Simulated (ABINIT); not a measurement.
# MgO (P6_3mc): G0W0 with ABINIT, start to end

Wanted: ground state, empty states, screening and self-energy for MgO (P6_3mc).

Calculated with ABINIT 10.8.3; LDA and many-body steps on it, plane waves.

Report form: the programs' logs are mostly left out.

## 1. Starting point

Symmetry: P6_3mc, No. 186, hexagonal system. Conventional cell: a = 3.308 Å, b = 3.308 Å, c = 4.983 Å, α = 90.00°, β = 90.00°, γ = 120.00°. Nearest to Mg lie 4 O at 1.97 to 1.99 Å. Nearest to O lie 4 Mg at 1.97 to 1.99 Å. Farther neighbours and most contacts between anions are not listed.

The cell and positions are those that the Materials Project relaxed with its own functionals (PBE, PBE+U or r2SCAN), kept fixed. This is not the form that MgO usually takes at ambient conditions.

## 2. Ground state

This step: ABINIT 10.8.3; DFT, LDA, plane waves, norm-conserving pseudopotentials.

The ground-state density comes first.

The input, run.abi:

```
acell 3*1.0 Angstrom
rprim 
  3.307786986490 0.000000000027 0.000000000000
  -1.653893493269 2.864627560595 0.000000000000
  0.000000000000 0.000000000000 4.982881670000
ntypat 2
znucl 12 8
natom 4
typat 1 1 2 2
xred 
  0.333333333333 0.666666666667 0.002159740000
  0.666666666667 0.333333333333 0.502159740000
  0.333333333333 0.666666666667 0.402440260000
  0.666666666667 0.333333333333 0.902440260000
pp_dirpath "pseudos"
pseudos "Mg.upf, O.upf"
ecut 38
ngkpt 6 6 4
nshiftk 1
shiftk 0 0 0
kptopt 1
chksymbreak 0
nband 22
occopt 1
tolvrs 1e-10
nstep 60
prtwf 0
indata_prefix "in"
outdata_prefix "out"
tmpdata_prefix "tmp"
```

Command:

```sh
$ OMP_NUM_THREADS=1 mpirun -n 4 abinit run.abi > log
```

Run time: 19 s. Hardware: 4 MPI ranks of Arm Neoverse V1, shared host; peak memory 0.31 GiB; 74 s of CPU time.

This step gave:

* total energy: -4131.0490 eV
* gap: 3.379 eV
* k of the valence top: 0, 0, 0
* k of the conduction bottom: 0, 0, 0
* least direct gap: 3.379 eV
* pressure: -5.282 GPa

The gap is direct, at Γ.

The cutoff was set for levels, not for stress, so the pressure can be off by some GPa.

## 3. Bands along the symmetry lines

The cheap functional maps the bands first; the places of the edges decide which points the dearer methods must see.

The input, run.abi:

```
acell 3*1.0 Angstrom
rprim 
  3.307786986490 0.000000000027 0.000000000000
  -1.653893493269 2.864627560595 0.000000000000
  0.000000000000 0.000000000000 4.982881670000
ntypat 2
znucl 12 8
natom 4
typat 1 1 2 2
xred 
  0.333333333333 0.666666666667 0.002159740000
  0.666666666667 0.333333333333 0.502159740000
  0.333333333333 0.666666666667 0.402440260000
  0.666666666667 0.333333333333 0.902440260000
pp_dirpath "pseudos"
pseudos "Mg.upf, O.upf"
ecut 38
iscf -2
irdden 1
kptopt 0
nkpt 75
kpt 
  0.00000000 0.00000000 0.00000000
  0.06250000 0.00000000 0.00000000
  0.12500000 0.00000000 0.00000000
  0.18750000 0.00000000 0.00000000
  0.25000000 0.00000000 0.00000000
  0.31250000 0.00000000 0.00000000
  0.37500000 0.00000000 0.00000000
  0.43750000 0.00000000 0.00000000
  0.50000000 0.00000000 0.00000000
  0.47916667 0.04166667 0.00000000
  0.45833333 0.08333333 0.00000000
  0.43750000 0.12500000 0.00000000
  0.41666666 0.16666666 0.00000000
  0.39583333 0.20833333 0.00000000
  0.37500000 0.25000000 0.00000000
  0.35416666 0.29166666 0.00000000
  0.33333333 0.33333333 0.00000000
  0.29166666 0.29166666 0.00000000
  0.25000000 0.25000000 0.00000000
  0.20833333 0.20833333 0.00000000
  0.16666666 0.16666666 0.00000000
  0.12500000 0.12500000 0.00000000
  0.08333333 0.08333333 0.00000000
  0.04166667 0.04166667 0.00000000
  0.00000000 0.00000000 0.00000000
  0.00000000 0.00000000 0.06250000
  0.00000000 0.00000000 0.12500000
  0.00000000 0.00000000 0.18750000
  0.00000000 0.00000000 0.25000000
  0.00000000 0.00000000 0.31250000
  0.00000000 0.00000000 0.37500000
  0.00000000 0.00000000 0.43750000
  0.00000000 0.00000000 0.50000000
  0.06250000 0.00000000 0.50000000
  0.12500000 0.00000000 0.50000000
  0.18750000 0.00000000 0.50000000
  0.25000000 0.00000000 0.50000000
  0.31250000 0.00000000 0.50000000
  0.37500000 0.00000000 0.50000000
  0.43750000 0.00000000 0.50000000
  0.50000000 0.00000000 0.50000000
  0.47916667 0.04166667 0.50000000
  0.45833333 0.08333333 0.50000000
  0.43750000 0.12500000 0.50000000
  0.41666666 0.16666666 0.50000000
  0.39583333 0.20833333 0.50000000
  0.37500000 0.25000000 0.50000000
  0.35416666 0.29166666 0.50000000
  0.33333333 0.33333333 0.50000000
  0.29166666 0.29166666 0.50000000
  0.25000000 0.25000000 0.50000000
  0.20833333 0.20833333 0.50000000
  0.16666666 0.16666666 0.50000000
  0.12500000 0.12500000 0.50000000
  0.08333333 0.08333333 0.50000000
  0.04166667 0.04166667 0.50000000
  0.00000000 0.00000000 0.50000000
  0.50000000 0.00000000 0.50000000
  0.50000000 0.00000000 0.43750000
  0.50000000 0.00000000 0.37500000
  0.50000000 0.00000000 0.31250000
  0.50000000 0.00000000 0.25000000
  0.50000000 0.00000000 0.18750000
  0.50000000 0.00000000 0.12500000
  0.50000000 0.00000000 0.06250000
  0.50000000 -0.00000000 0.00000000
  0.33333333 0.33333333 0.50000000
  0.33333333 0.33333333 0.43750000
  0.33333333 0.33333333 0.37500000
  0.33333333 0.33333333 0.31250000
  0.33333333 0.33333333 0.25000000
  0.33333333 0.33333333 0.18750000
  0.33333333 0.33333333 0.12500000
  0.33333333 0.33333333 0.06250000
  0.33333333 0.33333333 0.00000000
istwfk *1
nband 27
nbdbuf 6
tolwfr 1e-07
nstep 50
prtwf 0
prtvol 0
indata_prefix "in"
outdata_prefix "out"
tmpdata_prefix "tmp"
```

It took 22 s on 4 MPI ranks; peak memory 0.36 GiB.

Numbers from this step:

```yaml
gap: 3.379 eV
k_of_the_valence_top: 0, 0, 0
k_of_the_conduction_bottom: 0, 0, 0
least_direct_gap: 3.379 eV
```

The gap is 3.379 eV, as in the run before at this level.

The electronic bands at the labelled points (eV, zero at the top of the highest filled band):

| point | band 13 | band 14 | band 15 | band 16 | band 17 | band 18 | band 19 | band 20 |
| --- | --- | --- | --- | --- | --- | --- | --- | --- |
| Γ | -0.79 | -0.45 | -0.45 | 0.00 | 3.38 | 8.33 | 10.16 | 13.87 |
| halfway | -1.52 | -1.10 | -0.46 | -0.25 | 5.46 | 9.14 | 9.85 | 11.00 |
| M | -1.79 | -1.33 | -0.85 | -0.52 | 7.60 | 7.93 | 9.06 | 10.56 |
| halfway | -1.73 | -1.58 | -0.94 | -0.87 | 7.87 | 8.16 | 9.25 | 10.51 |
| K | -1.99 | -1.31 | -1.24 | -1.24 | 8.12 | 8.20 | 9.96 | 9.96 |
| halfway | -1.83 | -1.08 | -0.65 | -0.33 | 5.95 | 9.01 | 10.24 | 10.51 |
| Γ | -0.79 | -0.45 | -0.45 | 0.00 | 3.38 | 8.33 | 10.16 | 13.87 |
| halfway | -0.74 | -0.74 | -0.50 | -0.50 | 4.27 | 7.43 | 11.13 | 13.92 |
| A | -0.62 | -0.62 | -0.62 | -0.62 | 5.87 | 5.87 | 12.99 | 12.99 |
| halfway | -0.82 | -0.82 | -0.79 | -0.79 | 6.78 | 6.78 | 11.37 | 11.37 |
| L | -0.95 | -0.95 | -0.73 | -0.73 | 7.21 | 7.21 | 10.62 | 10.62 |
| halfway | -1.56 | -1.56 | -0.48 | -0.48 | 7.68 | 7.68 | 10.32 | 10.32 |
| H | -2.15 | -2.15 | -0.39 | -0.39 | 8.31 | 8.31 | 9.75 | 9.75 |
| halfway | -1.09 | -1.09 | -0.65 | -0.65 | 7.02 | 7.02 | 11.12 | 11.12 |
| A | -0.62 | -0.62 | -0.62 | -0.62 | 5.87 | 5.87 | 12.99 | 12.99 |
| jump to L | -0.95 | -0.95 | -0.73 | -0.73 | 7.21 | 7.21 | 10.62 | 10.62 |
| halfway | -1.37 | -1.22 | -0.66 | -0.59 | 7.30 | 7.50 | 9.98 | 10.64 |
| M | -1.79 | -1.33 | -0.85 | -0.52 | 7.60 | 7.93 | 9.06 | 10.56 |
| jump to H | -2.15 | -2.15 | -0.39 | -0.39 | 8.31 | 8.31 | 9.75 | 9.75 |
| halfway | -2.43 | -1.58 | -0.73 | -0.73 | 8.19 | 8.29 | 9.86 | 9.86 |
| K | -1.99 | -1.31 | -1.24 | -1.24 | 8.12 | 8.20 | 9.96 | 9.96 |

## 4. Empty states on the mesh, 3×3×4 mesh, 186 bands

The sums over transitions need many empty states on a uniform mesh; this step solves for them.

The input, run.abi:

```
acell 3*1.0 Angstrom
rprim 
  3.307786986490 0.000000000027 0.000000000000
  -1.653893493269 2.864627560595 0.000000000000
  0.000000000000 0.000000000000 4.982881670000
ntypat 2
znucl 12 8
natom 4
typat 1 1 2 2
xred 
  0.333333333333 0.666666666667 0.002159740000
  0.666666666667 0.333333333333 0.502159740000
  0.333333333333 0.666666666667 0.402440260000
  0.666666666667 0.333333333333 0.902440260000
pp_dirpath "pseudos"
pseudos "Mg.upf, O.upf"
ecut 38
ngkpt 3 3 4
nshiftk 1
shiftk 0 0 0
kptopt 1
chksymbreak 0
irdden 1
istwfk *1
nband 186
prtvol 0
optdriver 6
gwr_task "HDIAGO"
paral_kgb 0
occopt 1
indata_prefix "in"
outdata_prefix "out"
tmpdata_prefix "tmp"
```

The job ended after 1.8 min (4 MPI ranks; peak memory 3 GiB).

Numbers from this step:

```
gap                                                           : 3.379 eV
k of the valence top                                          : 0, 0, 0
k of the conduction bottom                                    : 0, 0, 0
least direct gap                                              : 3.379 eV
k points computed                                             : 9
lowest point of the top converged band, above the valence top : 121.9419 eV
```

On this mesh the gap is 3.379 eV.

## 5. Screening, 3×3×4 mesh, 178 bands, screening to 179.6 eV

The RPA dielectric matrix is built and inverted for each q.

This step: RPA screening on LDA, plane waves, norm-conserving pseudopotentials.

Changes to run.abi since step 4:

```diff
@@ -22,10 +22,11 @@
 chksymbreak 0
-irdden 1
 istwfk *1
-nband 186
-prtvol 0
-optdriver 6
-gwr_task "HDIAGO"
-paral_kgb 0
 occopt 1
+irdwfk 1
+optdriver 3
+nband 178
+ecuteps 6.6
+inclvkb 2
+awtr 1
+symchi 1
 indata_prefix "in"
```

The job ended after 63 s (4 MPI ranks; peak memory 1.1 GiB).

This step gave:

```
ε∞ with local fields, on this mesh, along the program's q direction : 3.086
the same without local fields                                       : 3.334
plasma frequency                                                    : 30.57 eV
plane waves in the screening matrix                                 : 263
```

Local fields lower ε∞ by 7 %. On a Γ-centred mesh this coarse the value itself is usually too large, while a short band sum pulls it down.

## 6. Self-energy, 3×3×4 mesh, 178 bands, screening to 179.6 eV

The self-energy is evaluated for the states that the input lists, and the levels follow from it, in one-shot runs by the linearised quasiparticle equation.

This step: G0W0 on LDA, plane waves, norm-conserving pseudopotentials.

Changes to run.abi since step 5:

```diff
@@ -25,8 +25,31 @@
 irdwfk 1
-optdriver 3
+optdriver 4
 nband 178
+gwcalctyp 0
+ecutsigx 38
+symsigma 1
+nkptgw 9
+kptgw 
+  0.0000000000 0.0000000000 0.0000000000
+  0.3333333333 0.0000000000 0.0000000000
+  0.3333333333 0.3333333333 0.0000000000
+  0.0000000000 0.0000000000 0.2500000000
+  0.3333333333 0.0000000000 0.2500000000
+  0.3333333333 0.3333333333 0.2500000000
+  0.0000000000 0.0000000000 0.5000000000
+  0.3333333333 0.0000000000 0.5000000000
+  0.3333333333 0.3333333333 0.5000000000
+bdgw 
+  11 40
+  11 40
+  11 40
+  11 40
+  11 40
+  11 40
+  11 40
+  11 40
+  11 40
 ecuteps 6.6
-inclvkb 2
-awtr 1
-symchi 1
+irdscr 1
+ppmodel 1
 indata_prefix "in"
```

Run time: 10 min. Hardware: 4 MPI ranks; peak memory 1.6 GiB.

Numbers from this step:

```
G0W0 gap on the mesh                         : 5.603 eV
starting gap on the mesh                     : 3.379 eV
k of the valence top                         : 0, 0, 0
k of the conduction bottom                   : 0, 0, 0
Z at the valence top                         : 0.793
Z at the conduction bottom                   : 0.856
least direct G0W0 gap on the computed points : 5.603 eV
```

The gap on the mesh goes from 3.38 eV to 5.60 eV, a correction of +2.22 eV.

Limits: finite bands, cutoff and mesh; coarse k mesh. v1 is the top filled band, c1 the lowest empty one. The levels before and after the correction (eV, zero at the valence-band top of each column):

|  | conduction bottom | valence top |
| --- | --- | --- |
| Kohn-Sham | 3.38 | 0.00 |
| G0W0 | 5.60 | 0.00 |

|  | level | energy (eV) |
| --- | --- | --- |
| Kohn-Sham | Γ v4 | -0.792 |
| Kohn-Sham | Γ v3-v2 | -0.446 |
| Kohn-Sham | Γ v1 | 0.000 |
| Kohn-Sham | Γ c1 | 3.379 |
| Kohn-Sham | Γ c2 | 8.335 |
| Kohn-Sham | Γ c3 | 10.161 |
| Kohn-Sham | Γ c4 | 13.874 |
| G0W0 | Γ v4 | -0.974 |
| G0W0 | Γ v3-v2 | -0.581 |
| G0W0 | Γ v1 | 0.000 |
| G0W0 | Γ c1 | 5.603 |
| G0W0 | Γ c2 | 10.953 |
| G0W0 | Γ c3 | 12.998 |
| G0W0 | Γ c4 | 16.688 |

## 7. Where the time went

Times are wall times on 4 MPI ranks of Arm Neoverse V1, shared host, good to a factor of about two.

| step | time | share | memory (GiB) |
| --- | --- | --- | --- |
| ground state | 19 s | 2 % | 0.31 |
| bands along the symmetry lines | 22 s | 3 % | 0.36 |
| empty states on the mesh | 1.8 min | 13 % | 3.0 |
| screening | 63 s | 8 % | 1.1 |
| self-energy | 10 min | 75 % | 1.6 |

## 8. Results

| Quantity | Value |
| --- | --- |
| LDA gap | 3.38 eV, direct |
| G0W0 gap on the mesh | 5.60 eV |
| GW settings | 3×3×4 mesh, 178 bands, screening to 179.6 eV, Godby-Needs plasmon pole |
| known limits | not at the basis limit; coarse k mesh |

What this shows: G0W0 moves the gap on the mesh from 3.38 eV to 5.60 eV (+2.22 eV), with Z of 0.79 and 0.86 at the edges. Local fields lower the RPA ε∞ on this mesh from 3.33 to 3.09; a Γ-centred mesh this coarse tends to raise both, most where the direct gap is narrow, while a short band sum lowers them. The dearest step here is «self-energy». Bands and cutoff are finite, so the gap is not at the basis limit. The miss can reach some tenths of an eV and take either sign; the mesh is an error of its own. The 3×3×4 mesh is coarse for this cell, which bears on the long-range parts of exchange and screening.

[Paths, hosts, dates, memory and timing lines, banners, echoed tables and standing remarks are left out of the program output.]

[Logs are printed without paths, hosts, clocks, repeated set-up lines and the standing remarks that a program may print on its own settings, such as how far it seeks lower states.]

[Runs of the session that timed out or met a known fault of the program may be left out.]

[Hosts, paths, dates, database ids (printed as entryN), source tags and the programs' standing remarks are cut or masked in the printed files.]

[G0W0 gaps are taken among the corrected bands and points alone; a level outside them can change the order at an edge.]

[Where the unnamed code stands beside ABINIT at settings called matched, ABINIT's density can come from a denser mesh and the files from another edition; pairs whose starting gaps differed by over 0.03 eV were left out, so agreement reads better than it is.]
